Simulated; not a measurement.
# Direct or indirect: TeWSe sheet (P3m1)

```xyz
3
Lattice="3.4373 0.0000 0.0000 -1.7187 2.9768 0.0000 0.0000 0.0000 30.7078" Properties=species:S:1:pos:R:3 pbc="T T T"
W     1.7187    0.9923    9.8762
Te    0.0000    0.0000    8.0037
Se    0.0000    0.0000   11.4999
```

Method: PBE, independent particles, without spin-orbit coupling, line width 0.15 eV (Gaussian). The band structure gives a fundamental gap of 1.35 eV. The spectrum of vertical transitions near the edge:

```csv
E (eV),"absorbance (%), E ∥ xy"
0.90,0.00
1.02,0.00
1.14,0.10
1.26,0.83
1.38,2.61
1.50,3.99
1.62,4.30
1.74,4.55
1.86,6.09
1.98,9.97
2.10,13.42
2.22,13.67
2.34,12.56
2.46,11.37
2.58,11.31
```

**Question.** Is the gap direct or indirect, and about where do vertical transitions set in?

**Answer.** Direct: the band path has its least direct gap at the fundamental one, 1.35 eV, and the curves rise from there. Lines are broadened by 0.15 eV, which spreads the edge.

Note: cells built here by substitution need not match a known phase.

Wall times of the underlying runs (PBE, TeWSe, 3 atoms, k-mesh 8×8×1, cutoff 420 eV), all on 4 threads of Arm Neoverse V2, shared host:

| run | dense mesh | wall time |
| --- | --- | --- |
| cell relaxation | – | 12 s |
| SCF and bands | – | 6.7 s |
| SCF and optical response | 18×18×1 | 85 s |

[Logs are printed without paths, hosts, clocks, repeated set-up lines and the standing remarks that a program may print on its own settings, such as how far it seeks lower states.]
